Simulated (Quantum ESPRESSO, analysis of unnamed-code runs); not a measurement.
# Vibrations at H_i in YOF (P4/nmm) from displaced atoms (Quantum ESPRESSO)

Aim: the highest vibrational modes at H_i in YOF (P4/nmm), charge +1, from forces under small displacements. Model: a cell of 48 host atoms with 1 H put in.

Program: Quantum ESPRESSO 7.5. Level of theory: Quantum ESPRESSO plane-wave DFT, LDA, GBRV 1.5 LDA potentials; relaxation and finite-displacement force constants of a defect supercell. Results are calculated unless marked as measured.

### Step 1. Set-up

The cell holds 49 atoms: 16 Y, 16 O, 16 F and 1 H. Cell: a = 7.542 Å, b = 7.542 Å, c = 10.711 Å, α = 90.0°, β = 90.0°, γ = 90.0°. It derives from YOF. Nearest the centre at fractional (0.612, 0.500, 0.703): H49 at 0.03 Å, O45 at 0.99 Å, Y43 at 1.91 Å, Y44 at 2.14 Å, Y32 at 2.15 Å, O34 at 2.20 Å, O46 at 2.22 Å, F48 at 2.34 Å. The cell carries charge +1.

The host's cell was relaxed beforehand at this level; the supercell's shortest repeat is 7.5 Å, and it is sampled at the zone centre.

### Step 2. Relaxation

Harmonic modes want a structure without forces; the start is slightly displaced and has no symmetry.

File pw.in:

```
&CONTROL
  calculation = 'relax'
  prefix = 'pwscf'
  outdir = './tmp'
  pseudo_dir = './pseudo'
  tprnfor = .true.
  disk_io = 'low'
  nstep = 90
  forc_conv_thr = 0.00047
  etot_conv_thr = 0.0001
/
&SYSTEM
  ibrav = 0
  A = 7.54225329
  nat = 49
  ntyp = 4
  ecutwfc = 45
  ecutrho = 360
  nbnd = 200
  occupations = 'smearing'
  smearing = 'fd'
  degauss = 0.00073499
  tot_charge = 1
  nosym = .true.
/
&ELECTRONS
  conv_thr = 5d-08
  electron_maxstep = 100
  mixing_beta = 0.5
/
&IONS
  ion_dynamics = 'bfgs'
/
ATOMIC_SPECIES
Y     88.9058 y_lda_v1.4.uspp.F.UPF
O     15.9990 o_lda_v1.2.uspp.F.UPF
F     18.9984 f_lda_v1.4.uspp.F.UPF
H      1.0080 h_lda_v1.4.uspp.F.UPF
CELL_PARAMETERS alat
   1.0000000005    0.0000000000    0.0000000000
   0.0000000000    1.0000000005    0.0000000000
   0.0000000000    0.0000000000    1.4201780488
ATOMIC_POSITIONS alat
Y      0.2500024466    0.0005941438    0.5060267516
Y     -0.0017712051    0.2490957529    0.2015448864
O      0.0001196133    0.0026654142    0.3540656141
O      0.2487660024    0.2509741958    0.3557542875
F      0.2502096475    0.2481494894   -0.0000581759
F      0.0013828159   -0.0026733679   -0.0009101042
Y      0.2462188567   -0.0025646270    1.2129981457
Y     -0.0004675482    0.2474793082    0.9141455824
O      0.0003117459   -0.0003717674    1.0601282160
O      0.2489286501    0.2499035417    1.0653588850
F      0.2469568729    0.2490498465    0.7081429500
F     -0.0016086119    0.0021099105    0.7084830030
Y      0.2499353211    0.5017588709    0.5054112938
Y     -0.0002221523    0.7502196910    0.2036439175
O     -0.0024363856    0.5001514276    0.3577469342
O      0.2469230456    0.7517091369    0.3552818830
F      0.2487242466    0.7539784199    0.0015159787
F     -0.0023851405    0.5001481978    0.0011469177
Y      0.2496245511    0.5013581692    1.2165286908
Y      0.0013270190    0.7528609277    0.9122623389
O      0.0004040012    0.4990785762    1.0653866475
O      0.2476389129    0.7488478879    1.0647433429
F      0.2517874577    0.7522776128    0.7074567982
F     -0.0015803812    0.5012865589    0.7061265087
Y      0.7490788502   -0.0001934838    0.5090719016
Y      0.5013710837    0.2493492395    0.2027840465
O      0.4995024127    0.0030299885    0.3541932581
O      0.7493960422    0.2507012277    0.3548043245
F      0.7496076424    0.2477843483   -0.0000229138
F      0.4991178079    0.0023191898    0.0012988595
Y      0.7499519837    0.0013292732    1.2159850491
Y      0.5020924645    0.2499892615    0.9147663213
O      0.4974326775    0.0006894757    1.0617760437
O      0.7459521472    0.2493944579    1.0633437646
F      0.7503262678    0.2544643622    0.7084348970
F      0.4987591040    0.0004085065    0.7110695271
Y      0.7496491648    0.4995904469    0.5079690110
Y      0.5010339903    0.7479442304    0.2033595932
O      0.5000701786    0.4979028459    0.3555612791
O      0.7482937003    0.7519332423    0.3554278444
F      0.7501776127    0.7488245658   -0.0002358907
F      0.4960268912    0.4977498621    0.0007216142
Y      0.7457667156    0.5016837315    1.2131883512
Y      0.5015049984    0.7483184796    0.9151553471
O      0.5002604354    0.4969435497    1.0676178381
O      0.7528672612    0.7498691279    1.0645887731
F      0.7496820577    0.7480606217    0.7122738889
F      0.4989202992    0.4998981930    0.7085113200
H      0.6105768689    0.4974588661    1.0004662697
K_POINTS gamma
```

On the command line:

```
> OMP_NUM_THREADS=1 mpirun -n 4 pw.x -in pw.in > pw.out
```

Log:

```text
[shortened: banners, details of potentials and solvers, and blank lines are left out]
     gamma-point specific algorithms are used
     one sub-group per band group will be used
     scalapack distributed-memory algorithm (size of sub-group:  2*  2 procs)
     bravais-lattice index     =            0
     lattice parameter (alat)  =      14.2528  a.u.
     unit-cell volume          =    4111.9018 (a.u.)^3
     number of atoms/cell      =           49
     number of atomic types    =            4
     number of electrons       =       384.00
     number of Kohn-Sham states=          200
     kinetic-energy cutoff     =      45.0000  Ry
     charge density cutoff     =     360.0000  Ry
     scf convergence threshold =      5.0E-08
     mixing beta               =       0.5000
     number of iterations used =            8  plain     mixing
     energy convergence thresh.=      1.0E-04
     force convergence thresh. =      4.7E-04
     Exchange-correlation=  SLA  PZ   NOGX NOGC
                           (   1   1   0   0   0   0   0)
     nstep                     =           90
     crystal axes: (cart. coord. in units of alat)
               a(1) = (   1.000000   0.000000   0.000000 )
               a(2) = (   0.000000   1.000000   0.000000 )
               a(3) = (   0.000000   0.000000   1.420178 )
     PseudoPot. # 1 for Y  read from file:
     y_lda_v1.4.uspp.F.UPF
     Pseudo is Ultrasoft + core correction, Zval = 11.0
[...]
PseudoPot. # 2 for O  read from file:
     o_lda_v1.2.uspp.F.UPF
     Pseudo is Ultrasoft + core correction, Zval =  6.0
[...]
PseudoPot. # 3 for F  read from file:
     f_lda_v1.4.uspp.F.UPF
     Pseudo is Ultrasoft, Zval =  7.0
     PseudoPot. # 4 for H  read from file:
     h_lda_v1.4.uspp.F.UPF
     Pseudo is Ultrasoft, Zval =  1.0
     atomic species   valence    mass     pseudopotential
     Y                11.00    88.90580     Y ( 1.00)
     O                 6.00    15.99900     O ( 1.00)
     F                 7.00    18.99840     F ( 1.00)
     H                 1.00     1.00800     H ( 1.00)
     No symmetry found
     site n.     atom                  positions (alat units)
         1        Y      tau(   1) = (   0.2500024   0.0005941   0.5060268  )
         2        Y      tau(   2) = (  -0.0017712   0.2490958   0.2015449  )
         3        O      tau(   3) = (   0.0001196   0.0026654   0.3540656  )
         4        O      tau(   4) = (   0.2487660   0.2509742   0.3557543  )
[...]
number of k points=     1  Fermi-Dirac smearing, width (Ry)=  0.0007
                       cart. coord. in units 2pi/alat
        k(    1) = (   0.0000000   0.0000000   0.0000000), wk =   2.0000000
     Dense  grid:   237108 G-vectors     FFT dimensions: (  90,  90, 125)
     Smooth grid:    83830 G-vectors     FFT dimensions: (  64,  64,  90)
     Check: negative core charge=   -0.000002
     starting charge     384.9396, renormalised to     384.0000
     Self-consistent Calculation
     iteration #  1     ecut=    45.00 Ry     beta= 0.50
     total energy              =   -2784.60576185 Ry
     estimated scf accuracy    <      13.48452847 Ry
     iteration #  2     ecut=    45.00 Ry     beta= 0.50
     total energy              =   -2788.57289796 Ry
     estimated scf accuracy    <       4.94952660 Ry
     iteration #  3     ecut=    45.00 Ry     beta= 0.50
     total energy              =   -2789.38602580 Ry
     estimated scf accuracy    <       0.18361059 Ry
[...]
c_bands:  4 eigenvalues not converged
[...]
[... 144 further cycles ...]
[...]
estimated scf accuracy    <       0.00000010 Ry
     iteration #  4     ecut=    45.00 Ry     beta= 0.50
     total energy              =   -2789.59524294 Ry
     estimated scf accuracy    <       0.00000001 Ry
     iteration #  5     ecut=    45.00 Ry     beta= 0.50
     total energy              =   -2789.59524294 Ry
     estimated scf accuracy    <          2.4E-09 Ry
     iteration #  6     ecut=    45.00 Ry     beta= 0.50
     End of self-consistent calculation
          k = 0.0000 0.0000 0.0000 ( 10476 PWs)   bands (ev):
   -31.0777 -31.0309 -30.9080 -30.8724 -30.8162 -30.7818 -30.7457 -30.7315
   -30.5492 -30.4912 -30.4819 -30.4802 -30.4687 -30.4565 -30.4522 -30.4460
   -14.4487 -14.3123 -14.0054 -13.9070 -13.8974 -13.7801 -13.7407 -13.7173
   -13.7123 -13.6816 -13.6724 -13.6015 -13.6000 -13.5469 -13.0232 -12.9577
[...]
the Fermi energy is    11.5562 ev
!    total energy              =   -2789.59524294 Ry
     estimated scf accuracy    <          4.1E-10 Ry
     smearing contrib. (-TS)   =       0.00000000 Ry
     internal energy E=F+TS    =   -2789.59524294 Ry
     The total energy is F=E-TS. E is the sum of the following terms:
     one-electron contribution =    -624.72136838 Ry
     hartree contribution      =     543.80227794 Ry
     xc contribution           =    -703.71610128 Ry
     ewald contribution        =   -2004.96005122 Ry
     convergence has been achieved in   6 iterations
     Forces acting on atoms (cartesian axes, Ry/au):
     atom    1 type  1   force =     0.00006905   -0.00001983   -0.00005455
     atom    2 type  1   force =     0.00006343    0.00009769    0.00003743
     atom    3 type  2   force =    -0.00004079   -0.00016568   -0.00013284
     atom    4 type  2   force =     0.00012903    0.00005258   -0.00020365
[...]
Total force =     0.001812     Total SCF correction =     0.000046
     Energy error            =      5.8E-06 Ry
     Gradient error          =      5.3E-04 Ry/Bohr
     number of scf cycles    =  22
     number of bfgs steps    =  21
     energy             old  =   -2789.5952371352 Ry
     energy             new  =   -2789.5952429405 Ry
     CASE: energy            _new < energy            _old
     new trust radius        =       0.0021043116 bohr
     new conv_thr            =       0.0000000005 Ry
ATOMIC_POSITIONS (alat)
Y                0.2472001613        0.0001099426        0.5048924493
Y                0.0005871632        0.2492901352        0.2064195456
O               -0.0006289019        0.0002985900        0.3553070395
O                0.2500812041        0.2499006549        0.3561585810
[...]
Check: negative core charge=   -0.000002
     Self-consistent Calculation
     iteration #  1     ecut=    45.00 Ry     beta= 0.50
     total energy              =   -2789.59524809 Ry
     estimated scf accuracy    <       0.00000305 Ry
     iteration #  2     ecut=    45.00 Ry     beta= 0.50
     total energy              =   -2789.59524839 Ry
     estimated scf accuracy    <       0.00000032 Ry
     iteration #  3     ecut=    45.00 Ry     beta= 0.50
     total energy              =   -2789.59524844 Ry
     estimated scf accuracy    <       0.00000005 Ry
     iteration #  4     ecut=    45.00 Ry     beta= 0.50
     total energy              =   -2789.59524851 Ry
     estimated scf accuracy    <          6.8E-09 Ry
     iteration #  5     ecut=    45.00 Ry     beta= 0.50
     total energy              =   -2789.59524857 Ry
     estimated scf accuracy    <          1.1E-09 Ry
     iteration #  6     ecut=    45.00 Ry     beta= 0.50
     End of self-consistent calculation
          k = 0.0000 0.0000 0.0000 ( 10476 PWs)   bands (ev):
   -31.0781 -31.0319 -30.9088 -30.8734 -30.8154 -30.7808 -30.7452 -30.7311
   -30.5493 -30.4917 -30.4825 -30.4802 -30.4690 -30.4555 -30.4511 -30.4453
   -14.4474 -14.3124 -14.0058 -13.9065 -13.8973 -13.7790 -13.7406 -13.7166
   -13.7127 -13.6816 -13.6721 -13.6020 -13.6002 -13.5466 -13.0233 -12.9577
[...]
the Fermi energy is    11.5562 ev
!    total energy              =   -2789.59524857 Ry
     estimated scf accuracy    <          2.7E-10 Ry
     smearing contrib. (-TS)   =       0.00000000 Ry
     internal energy E=F+TS    =   -2789.59524857 Ry
     The total energy is F=E-TS. E is the sum of the following terms:
     one-electron contribution =    -624.73107563 Ry
     hartree contribution      =     543.80731900 Ry
     xc contribution           =    -703.71643517 Ry
     ewald contribution        =   -2004.95505678 Ry
     convergence has been achieved in   6 iterations
     Forces acting on atoms (cartesian axes, Ry/au):
     atom    1 type  1   force =     0.00013963    0.00001037    0.00016883
     atom    2 type  1   force =     0.00005456    0.00016433   -0.00009989
     atom    3 type  2   force =     0.00000973   -0.00013564   -0.00014636
     atom    4 type  2   force =     0.00019107    0.00012351   -0.00020666
[...]
Total force =     0.001711     Total SCF correction =     0.000041
     Energy error            =      5.6E-06 Ry
     Gradient error          =      4.1E-04 Ry/Bohr
     bfgs converged in  23 scf cycles and  22 bfgs steps
     (criteria: energy <  1.0E-04 Ry, force <  4.7E-04 Ry/Bohr)
     End of BFGS Geometry Optimization
     Final energy             =   -2789.5952485744 Ry
Begin final coordinates
ATOMIC_POSITIONS (alat)
Y                0.2472001613        0.0001099426        0.5048924493
Y                0.0005871632        0.2492901352        0.2064195456
O               -0.0006289019        0.0002985900        0.3553070395
O                0.2500812041        0.2499006549        0.3561585810
[...]
End final coordinates
   JOB DONE.
```

Run time: 7.9 min. Hardware: 4 MPI ranks of Arm Neoverse V1, shared host; peak memory 1.4 GiB.

The steps of the relaxation (22 of 23):

| step | energy less that of the first step (eV) |
| --- | --- |
| 0 | 0.0000 |
| 1 | -1.4602 |
| 2 | -1.7347 |
| 3 | -1.7830 |
| 4 | -1.8170 |
| 5 | -1.8406 |
| 6 | -1.8611 |
| 7 | -1.8701 |
| 8 | -1.8752 |
| 9 | -1.8802 |
| 10 | -1.8827 |
| 12 | -1.8870 |
| 13 | -1.8883 |
| 14 | -1.8891 |
| 15 | -1.8896 |
| 16 | -1.8901 |
| 17 | -1.8906 |
| 18 | -1.8909 |
| 19 | -1.8912 |
| 20 | -1.8914 |
| 21 | -1.8914 |
| 22 | -1.8915 |

The atoms that moved most (Å):

| atom | dx | dy | dz | length |
| --- | --- | --- | --- | --- |
| Y43 | 0.141 | -0.009 | 0.175 | 0.224 |
| Y44 | -0.075 | 0.135 | -0.080 | 0.174 |
| Y32 | -0.086 | -0.126 | -0.079 | 0.172 |
| H49 | 0.059 | 0.003 | -0.160 | 0.171 |
| O45 | 0.047 | 0.024 | -0.145 | 0.154 |
| F42 | 0.039 | 0.015 | -0.085 | 0.095 |
| O46 | -0.074 | -0.046 | 0.006 | 0.087 |
| F35 | -0.027 | -0.061 | 0.023 | 0.071 |

From the first step to the last the energy fell by 1.892 eV, and the largest move was 0.22 Å (Y43).

### Step 3. Displaced atoms

Forces at +u and −u give one row of force constants by a central difference; the threshold is tighter, since small differences of forces are read.

8 atoms, the light atom and those nearest to it (Y32, O34, Y43, Y44, O45, O46, F48 and H49) are moved by ±0.015 Å along x, y and z, one at a time: 48 runs. The first:

File pw.in:

```
&CONTROL
  calculation = 'scf'
  prefix = 'pwscf'
  outdir = './tmp'
  pseudo_dir = './pseudo'
  tprnfor = .true.
  disk_io = 'low'
/
&SYSTEM
  ibrav = 0
  A = 7.54225329
  nat = 49
  ntyp = 4
  ecutwfc = 45
  ecutrho = 360
  nbnd = 200
  occupations = 'smearing'
  smearing = 'fd'
  degauss = 0.00073499
  tot_charge = 1
  nosym = .true.
/
&ELECTRONS
  conv_thr = 1d-09
  electron_maxstep = 100
  mixing_beta = 0.5
  startingpot = 'file'
  startingwfc = 'file'
/
ATOMIC_SPECIES
Y     88.9058 y_lda_v1.4.uspp.F.UPF
O     15.9990 o_lda_v1.2.uspp.F.UPF
F     18.9984 f_lda_v1.4.uspp.F.UPF
H      1.0080 h_lda_v1.4.uspp.F.UPF
CELL_PARAMETERS alat
   1.0000000005    0.0000000000    0.0000000000
   0.0000000000    1.0000000005    0.0000000000
   0.0000000000    0.0000000000    1.4201780488
ATOMIC_POSITIONS alat
Y      0.2472001613    0.0001099426    0.5048924493
Y      0.0005871632    0.2492901352    0.2064195456
[... 31 atom lines left out ...]
O      0.7424917997    0.2571077132    1.0647884646
[... 8 atom lines left out ...]
Y      0.7644206557    0.5004609700    1.2363293016
Y      0.4915004738    0.7661818732    0.9045968662
O      0.5064681395    0.5001726334    1.0484494987
O      0.7430930081    0.7437318452    1.0653721435
[... 2 atom lines left out ...]
H      0.6184628302    0.4978317088    0.9791950395
K_POINTS gamma
```

Log:

```text
[shortened: banners, details of potentials and solvers, and blank lines are left out]
[banner, memory and clock lines left out]
     gamma-point specific algorithms are used
     one sub-group per band group will be used
     bravais-lattice index     =            0
     lattice parameter (alat)  =      14.2528  a.u.
     unit-cell volume          =    4111.9018 (a.u.)^3
     number of atoms/cell      =           49
     number of atomic types    =            4
     number of electrons       =       384.00
     number of Kohn-Sham states=          200
     kinetic-energy cutoff     =      45.0000  Ry
     charge density cutoff     =     360.0000  Ry
     scf convergence threshold =      1.0E-09
     mixing beta               =       0.5000
     number of iterations used =            8  plain     mixing
     Exchange-correlation=  SLA  PZ   NOGX NOGC
                           (   1   1   0   0   0   0   0)
     crystal axes: (cart. coord. in units of alat)
[...]
Check: negative core charge=   -0.000002
     The initial density is read from file :
     ./tmp/pwscf.save/charge-density
     Self-consistent Calculation
     iteration #  1     ecut=    45.00 Ry     beta= 0.50
     total energy              =   -2789.58708235 Ry
     estimated scf accuracy    <       0.03257555 Ry
     iteration #  2     ecut=    45.00 Ry     beta= 0.50
[...]
total energy              =   -2789.59513666 Ry
     estimated scf accuracy    <          3.7E-09 Ry
     iteration # 10     ecut=    45.00 Ry     beta= 0.50
[...]
k = 0.0000 0.0000 0.0000 ( 10476 PWs)   bands (ev):
   -31.0846 -31.0246 -30.9107 -30.8750 -30.8209 -30.7755 -30.7444 -30.7309
[...]
the Fermi energy is    11.5573 ev
!    total energy              =   -2789.59513666 Ry
     estimated scf accuracy    <          4.2E-10 Ry
[...]
convergence has been achieved in  10 iterations
     Forces acting on atoms (cartesian axes, Ry/au):
     atom    1 type  1   force =     0.00016690    0.00052851    0.00069688
[...]
Total force =     0.009885     Total SCF correction =     0.000032
```

The job ended after 27 s (4 MPI ranks; peak memory 1 GiB; 1.8 min of CPU time).

Force on H49 when it is itself moved (eV/Å):

| move | Fx | Fy | Fz |
| --- | --- | --- | --- |
| −x | 0.5108 | -0.0029 | -0.2901 |
| +x | -0.4616 | 0.0112 | 0.2491 |
| −y | -0.0059 | 0.0372 | 0.0086 |
| +y | 0.0082 | -0.0271 | -0.0068 |
| −z | -0.2573 | 0.0124 | 0.2179 |
| +z | 0.2808 | -0.0031 | -0.2245 |

The 48 runs took 21 min together.

### Step 4. The modes

The force constants among the moved atoms are symmetrised, corrected on the diagonal by the sum over all atoms, weighted by the masses and diagonalised.

Frequencies (cm⁻¹): 125, 164, 169, 178, 197, 199, 210, 215, 236, 244, 256, 282, 316, 330, 381, 392, 434, 437, 484, 513, 517, 783, 996, 3537.

The highest, neighbours within 1.3 cm⁻¹ together:

| mode (cm⁻¹) | modes | mostly on | share |
| --- | --- | --- | --- |
| 3537 | 1 | H49 | 0.94 |
| 996 | 1 | H49 | 0.98 |
| 783 | 1 | H49 | 0.92 |
| 517 | 1 | 3 O atoms | 0.97 |
| 513 | 1 | 3 O atoms | 0.97 |
| 484 | 1 | 2 O atoms | 0.96 |
| 437 | 1 | 3 O atoms | 0.91 |
| 434 | 1 | 3 O atoms | 0.99 |

With one mass changed (modes that lie mostly on that atom and can be followed):

| atom | new mass (u) | mode (cm⁻¹) | with the new mass (cm⁻¹) | old over new |
| --- | --- | --- | --- | --- |
| H49 | 2.014 | 3537 | 2577 | 1.372 |
| H49 | 2.014 | 996 | 714 | 1.396 |
| H49 | 2.014 | 783 | 581 | 1.346 |

### Step 5. Outcome

```
atoms displaced      : 8
highest modes        : 3537, 996, 783, 517 cm⁻¹
highest mode lies on : H49, share 0.94
```

**Reading.** The highest mode lies at 3537 cm⁻¹, with a share of 0.94 on H49. In the relaxed cell the nearest neighbours of H49 are O45 at 0.99 Å, O34 at 2.14 Å and O46 at 2.18 Å. A mass of 2.01 u on H49 moves the 3537 cm⁻¹ mode to 2577 cm⁻¹, a ratio of 1.372 against 1.414 for the atom alone on a fixed wall. The host's spectrum isn't part of this session; modes inside it are discrete here only because the other atoms are held. The runs told in this session's steps took 29 min of wall time together, on 4 MPI ranks. Limits: harmonic modes at zero temperature, one cell at the zone centre, and LDA's own bond lengths, which move frequencies by a few per cent; hydrogen in a bridge or a short hydrogen bond is strongly anharmonic, and modes on the outer displaced atoms depend on the cut.

[Logs are printed without paths, hosts, clocks, repeated set-up lines and the standing remarks that a program may print on its own settings, such as how far it seeks lower states.]

[Hosts, paths, dates, database ids (printed as entryN), source tags and the programs' standing remarks are cut or masked in the printed files.]
